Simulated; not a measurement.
## Collinear magnetic orders of K2NiF4

A self-consistent run ends on one state, which hangs on the start. Several orders of K2NiF4 are therefore started and their energies compared.

Program: an electronic-structure code. Level of theory: PBEsol with U = 6 eV on Ni d; plane-wave spin-polarised DFT, collinear, default PAW files, self-consistent single point. Results are calculated unless marked as measured.

Report form: the programs' logs are mostly left out.

### 1. The starting structure

It takes space group I4/mmm (No. 139, tetragonal). Conventional cell: a = 4.006 Å, b = 4.006 Å, c = 13.076 Å, α = 90.00°, β = 90.00°, γ = 90.00°. Nearest to K lie 9 F at 2.63 to 2.83 Å. Nearest to Ni lie 6 F at 1.97 to 2.00 Å. F has 1 Ni at 1.97 Å and 5 K at 2.63 to 2.83 Å nearest. Nearest to F lie 2 Ni at 2.00 Å and 4 K at 2.79 Å. Farther neighbours and most contacts between anions are not listed.

Structure file:

```cif
data_structure
_symmetry_space_group_name_H-M 'P 1'
_symmetry_Int_Tables_number 1
_cell_length_a 7.1253
_cell_length_b 7.1253
_cell_length_c 7.1253
_cell_angle_alpha 147.347
_cell_angle_beta 147.347
_cell_angle_gamma 46.851
_cell_volume 104.92
loop_
_atom_site_label
_atom_site_type_symbol
_atom_site_fract_x
_atom_site_fract_y
_atom_site_fract_z
_atom_site_occupancy
K1 K 0.35200 0.35200 0.00000 1
K2 K 0.64800 0.64800 0.00000 1
Ni3 Ni 0.00000 0.00000 0.00000 1
F4 F 0.15100 0.15100 0.00000 1
F5 F 0.84900 0.84900 0.00000 1
F6 F 0.00000 0.50000 0.50000 1
F7 F 0.50000 0.00000 0.50000 1
```

### 2. Order 1, typed as ferro +

The first start has every moment pointing the same way.

Contents of input.yaml:

```yaml
crystal:
  lattice:
    - [-2.003, 2.003, 6.538]
    - [2.003, -2.003, 6.538]
    - [2.003, 2.003, -6.538]
  atoms:
    - { symbol: K, position: [0.352, 0.352, 0.0] }
    - { symbol: K, position: [0.648, 0.648, 0.0] }
    - { symbol: Ni, position: [0.0, 0.0, 0.0], spin: 2.0 }
    - { symbol: F, position: [0.151, 0.151, 0.0] }
    - { symbol: F, position: [0.849, 0.849, 0.0] }
    - { symbol: F, position: [0.0, 0.5, 0.5] }
    - { symbol: F, position: [0.5, 0.0, 0.5] }
magnetization:
  spin_polarized: true
kpoints:
  mp_grid: { grid: [12, 12, 12] }
hamiltonian:
  xc: pbesol
  hubbard:
    sites: [{ species: Ni, l: d, u_eff: 6.0 }]
    projectors: ortho-atomic
scf:
  occupations: { method: fermi_dirac, width: 0.1 }
checkpoint:
  write: ground.run
  compress: false
  write_wavefunctions: false
  write_every: 100000
```

Launch:

```
$ dft run input.yaml --threads 8 --pin off --max-ram 15360MiB --backend cpu --events-out ev --progress --plain --runs-dir out
```

It took 30 s on 8 threads of Intel Xeon at 2.70GHz, shared host; peak memory 3.4 GiB; 3.4 min of CPU time.

Site moment by atom:

| atom | site moment (μB) |
| --- | --- |
| K1 | 0.00 |
| K2 | 0.00 |
| Ni3 | 1.74 |
| F4 | 0.03 |
| F5 | 0.03 |
| F6 | 0.05 |
| F7 | 0.05 |

The run ends ferromagnetic, with moments up to 1.74 μB.

### 3. Run 2 (antiferro q=(0,0,1/2) +−)

Wavevectors q are in fractions of the reciprocal vectors of the first cell as typed.

Now an order with opposed moments, at the same cutoff and smearing.

The shells start from the occupation matrices of the lowest run so far, in the hope that the orders share one orbital state.

The cell is doubled to 14 atoms to hold this order.

Contents of input.yaml:

```yaml
crystal:
  lattice:
    - [-2.003, 2.003, 6.538]
    - [2.003, -2.003, 6.538]
    - [4.006, 4.006, -13.076]
  atoms:
    - { symbol: K, position: [0.352, 0.352, 0.0] }
    - { symbol: K, position: [0.352, 0.352, 0.5] }
    - { symbol: K, position: [0.648, 0.648, 0.0] }
    - { symbol: K, position: [0.648, 0.648, 0.5] }
    - { symbol: Ni, position: [0.0, 0.0, 0.0], spin: 2.0 }
    - { symbol: Ni, position: [0.0, 0.0, 0.5], spin: -2.0 }
    - { symbol: F, position: [0.151, 0.151, 0.0] }
    - { symbol: F, position: [0.151, 0.151, 0.5] }
    - { symbol: F, position: [0.849, 0.849, 0.0] }
    - { symbol: F, position: [0.849, 0.849, 0.5] }
    - { symbol: F, position: [0.0, 0.5, 0.25] }
    - { symbol: F, position: [0.0, 0.5, 0.75] }
    - { symbol: F, position: [0.5, 0.0, 0.25] }
    - { symbol: F, position: [0.5, 0.0, 0.75] }
magnetization:
  spin_polarized: true
kpoints:
  mp_grid: { grid: [12, 12, 6] }
hamiltonian:
  xc: pbesol
  hubbard:
    occupation_matrices:
      a2_more:
        matrix:
          - [0.9977, 0.0, 0.0, 0.0, 0.0]
          - [0.0, 0.998, 0.0, 0.0, 0.0]
          - [0.0, 0.0, 0.998, 0.0, 0.0]
          - [0.0, 0.0, 0.0, 0.9977, 0.0]
          - [0.0, 0.0, 0.0, 0.0, 0.998]
      a2_less:
        matrix:
          - [0.1292, 0.0, 0.0, 0.0, 0.0]
          - [0.0, 0.998, 0.0, 0.0, 0.0]
          - [0.0, 0.0, 0.998, 0.0, 0.0]
          - [0.0, 0.0, 0.0, 0.1015, 0.0]
          - [0.0, 0.0, 0.0, 0.0, 0.998]
    sites:
      - { site: 4, l: d, u_eff: 6.0, starting_ns: [{ spin: up, occupation_matrix: a2_more }, { spin: down, occupation_matrix: a2_less }] }
      - { site: 5, l: d, u_eff: 6.0, starting_ns: [{ spin: up, occupation_matrix: a2_less }, { spin: down, occupation_matrix: a2_more }] }
    projectors: ortho-atomic
scf:
  occupations: { method: fermi_dirac, width: 0.1 }
  lower_state_search: "off"
checkpoint:
  write: ground.run
  compress: false
  write_wavefunctions: false
  write_every: 100000
```

Elapsed: 36 s, on 8 threads; peak memory 3.7 GiB; 4.4 min of CPU time.

Site moment by atom:

| atom | site moment (μB) |
| --- | --- |
| K1 | 0.00 |
| K2 | 0.00 |
| K3 | 0.00 |
| K4 | 0.00 |
| Ni5 | 1.71 |
| Ni6 | -1.71 |
| F7 | 0.03 |
| F8 | -0.03 |
| F9 | 0.03 |
| F10 | -0.03 |
| F11 | 0.00 |
| F12 | 0.00 |
| F13 | 0.00 |
| F14 | 0.00 |

The run ends antiferromagnetic, with moments up to 1.71 μB, 7.36 meV an atom below the first run in free energy.

### 4. Order 3, typed as antiferro q=(0,1/2,0) +−

A self-consistent run from these starting moments shows which magnetic state they lead to.

The shells start from the occupation matrices of the lowest run so far, in the hope that the orders share one orbital state.

The cell is doubled to 14 atoms to hold this order.

This run holds the same structure in another cell (b 7.125 → 14.251 Å, c 14.251 → 7.125 Å).

Contents of input.yaml:

```yaml
crystal:
  lattice:
    - [-2.003, 2.003, 6.538]
    - [4.006, -4.006, 13.076]
    - [2.003, 2.003, -6.538]
  atoms:
    - { symbol: K, position: [0.352, 0.176, 0.0] }
    - { symbol: K, position: [0.352, 0.676, 0.0] }
    - { symbol: K, position: [0.648, 0.324, 0.0] }
    - { symbol: K, position: [0.648, 0.824, 0.0] }
    - { symbol: Ni, position: [0.0, 0.0, 0.0], spin: 2.0 }
    - { symbol: Ni, position: [0.0, 0.5, 0.0], spin: -2.0 }
    - { symbol: F, position: [0.151, 0.0755, 0.0] }
    - { symbol: F, position: [0.151, 0.5755, 0.0] }
    - { symbol: F, position: [0.849, 0.4245, 0.0] }
    - { symbol: F, position: [0.849, 0.9245, 0.0] }
    - { symbol: F, position: [0.0, 0.25, 0.5] }
    - { symbol: F, position: [0.0, 0.75, 0.5] }
    - { symbol: F, position: [0.5, 0.0, 0.5] }
    - { symbol: F, position: [0.5, 0.5, 0.5] }
magnetization:
  spin_polarized: true
kpoints:
  mp_grid: { grid: [12, 6, 12] }
hamiltonian:
  xc: pbesol
  hubbard:
    occupation_matrices:
      a2_more:
        matrix:
          - [0.9967, 0.0, 0.0, 0.0, 0.0]
          - [0.0, 0.998, 0.0, 0.0, 0.0]
          - [0.0, 0.0, 0.998, 0.0, 0.0]
          - [0.0, 0.0, 0.0, 0.9957, 0.0]
          - [0.0, 0.0, 0.0, 0.0, 0.998]
      a2_less:
        matrix:
          - [0.1338, 0.0, 0.0, 0.0, 0.0]
          - [0.0, 0.998, 0.0, 0.0, 0.0]
          - [0.0, 0.0, 0.998, 0.0, 0.0]
          - [0.0, 0.0, 0.0, 0.1165, 0.0]
          - [0.0, 0.0, 0.0, 0.0, 0.998]
    sites:
      - { site: 4, l: d, u_eff: 6.0, starting_ns: [{ spin: up, occupation_matrix: a2_more }, { spin: down, occupation_matrix: a2_less }] }
      - { site: 5, l: d, u_eff: 6.0, starting_ns: [{ spin: up, occupation_matrix: a2_less }, { spin: down, occupation_matrix: a2_more }] }
    projectors: ortho-atomic
scf:
  occupations: { method: fermi_dirac, width: 0.1 }
  lower_state_search: "off"
checkpoint:
  write: ground.run
  compress: false
  write_wavefunctions: false
  write_every: 100000
```

Wall time 50 s (8 threads); peak memory 5.3 GiB; 6.2 min of CPU time.

Site moment by atom:

| atom | site moment (μB) |
| --- | --- |
| K1 | 0.00 |
| K2 | 0.00 |
| K3 | 0.00 |
| K4 | 0.00 |
| Ni5 | 1.73 |
| Ni6 | -1.73 |
| F7 | 0.03 |
| F8 | -0.03 |
| F9 | -0.03 |
| F10 | 0.03 |
| F11 | 0.00 |
| F12 | 0.00 |
| F13 | 0.05 |
| F14 | -0.05 |

The run ends antiferromagnetic, with moments up to 1.73 μB, 3.78 meV an atom below the first run in free energy.

### 5. Run 4 (ferro +)

The density is converged from the given moments; the state reached depends on that start.

An open shell under U can end in several orbital states, so this order is run again from the occupation matrices of the lowest run so far.

Contents of input.yaml:

```yaml
crystal:
  lattice:
    - [-2.003, 2.003, 6.538]
    - [2.003, -2.003, 6.538]
    - [2.003, 2.003, -6.538]
  atoms:
    - { symbol: K, position: [0.352, 0.352, 0.0] }
    - { symbol: K, position: [0.648, 0.648, 0.0] }
    - { symbol: Ni, position: [0.0, 0.0, 0.0], spin: 2.0 }
    - { symbol: F, position: [0.151, 0.151, 0.0] }
    - { symbol: F, position: [0.849, 0.849, 0.0] }
    - { symbol: F, position: [0.0, 0.5, 0.5] }
    - { symbol: F, position: [0.5, 0.0, 0.5] }
magnetization:
  spin_polarized: true
kpoints:
  mp_grid: { grid: [12, 12, 12] }
hamiltonian:
  xc: pbesol
  hubbard:
    occupation_matrices:
      a2_more:
        matrix:
          - [0.9967, 0.0, 0.0, 0.0, 0.0]
          - [0.0, 0.998, 0.0, 0.0, 0.0]
          - [0.0, 0.0, 0.998, 0.0, 0.0]
          - [0.0, 0.0, 0.0, 0.9957, 0.0]
          - [0.0, 0.0, 0.0, 0.0, 0.998]
      a2_less:
        matrix:
          - [0.1338, 0.0, 0.0, 0.0, 0.0]
          - [0.0, 0.998, 0.0, 0.0, 0.0]
          - [0.0, 0.0, 0.998, 0.0, 0.0]
          - [0.0, 0.0, 0.0, 0.1165, 0.0]
          - [0.0, 0.0, 0.0, 0.0, 0.998]
    sites:
      - { site: 2, l: d, u_eff: 6.0, starting_ns: [{ spin: up, occupation_matrix: a2_more }, { spin: down, occupation_matrix: a2_less }] }
    projectors: ortho-atomic
scf:
  occupations: { method: fermi_dirac, width: 0.1 }
  lower_state_search: "off"
checkpoint:
  write: ground.run
  compress: false
  write_wavefunctions: false
  write_every: 100000
```

Wall time 19 s (8 threads); peak memory 1.4 GiB.

The run ends ferromagnetic, with moments up to 1.74 μB.

It ends on the same state as the earlier run of this order.

### 6. The states side by side

Lowest of the starts tried; no proof of the ground state. Ranking, by row:

| typed order | final state | order kept | energy over the lowest (meV an atom) | energy (meV a magnetic atom) | largest moment (μB) | net moment (μB a cell) | atoms |
| --- | --- | --- | --- | --- | --- | --- | --- |
| antiferro q=(0,0,1/2) +- | antiferromagnetic | yes | 0 | 0 | 1.715 | 0 | 14 |
| antiferro q=(0,1/2,0) +- | antiferromagnetic | yes | 3.577 | 25.04 | 1.727 | 0 | 14 |
| ferro + | ferromagnetic | yes | 7.356 | 51.49 | 1.74 | 2 | 7 |

### 7. Against a Heisenberg model

Couplings from a run on the lowest state (constrained moments), the nearest shells, then any above a tenth of the largest J:

| pair | distance (Å) | mean J (meV) | range within the shell (meV) |
| --- | --- | --- | --- |
| Ni–Ni | 4.01 | -6.27 | 0 |
| Ni–Ni | 5.67 | -0.121 | 0 |
| Ni–Ni | 7.13 | 3.4e-4 | 0 |
| Ni–Ni | 8.01 | 0.0831 | 0 |
| Ni–Ni | 8.96 | 0.00129 | 0 |
| Ni–Ni | 9.10 | -7.5e-5 | 0 |

With E = −Σ J e·e over ordered pairs, summed pair by pair out to 10.72 Å, the orders cost (meV a magnetic atom):

| typed order | self-consistent | from the couplings |
| --- | --- | --- |
| antiferro q=(0,0,1/2) +- | 0.0 | 0.0 |
| antiferro q=(0,1/2,0) +- | 25.0 | 24.1 |
| ferro + | 51.5 | 50.1 |

### 8. What came out

```
lowest state found                : antiferromagnetic (typed antiferro q=(0,0,1/2) +−)
largest site moment in that state : 1.71 μB
net moment a cell in that state   : 0 μB
next state                        : antiferromagnetic, 25.0 meV a magnetic atom higher
```

What this shows: Of the runs that finished, the antiferromagnetic state from the start «antiferro q=(0,0,1/2) +−» lies lowest, with moments up to 1.71 μB, 25 meV a magnetic atom below the next, another antiferromagnetic state. The moments on Ni change by no more than 2 % between the orders, so they keep their size. The couplings rank the orders as the self-consistent runs do; the largest miss is 1.38 meV, on an order at 51.5 meV.

Caveats: Only 3 distinct collinear end states were compared; further patterns, canted and longer-period orders are not in the ranking. The cell is a database entry; whether it is the phase that this substance takes at low temperature was not checked, so the results belong to this structure alone. The program's own search for lower states was off in the run that this rests on.

[Logs and program files are shortened in this print: banners, set-up blocks, solver, clock and traceback lines can be left out without a mark of their own.]

[Logs are printed without paths, hosts, clocks, repeated set-up lines and the standing remarks that a program may print on its own settings, such as how far it seeks lower states.]

[Hosts, paths, dates, database ids (printed as entryN), source tags and the programs' standing remarks are cut or masked in the printed files.]

[Where a cell is said to come from a database of computed structures, the database is the Materials Project.]
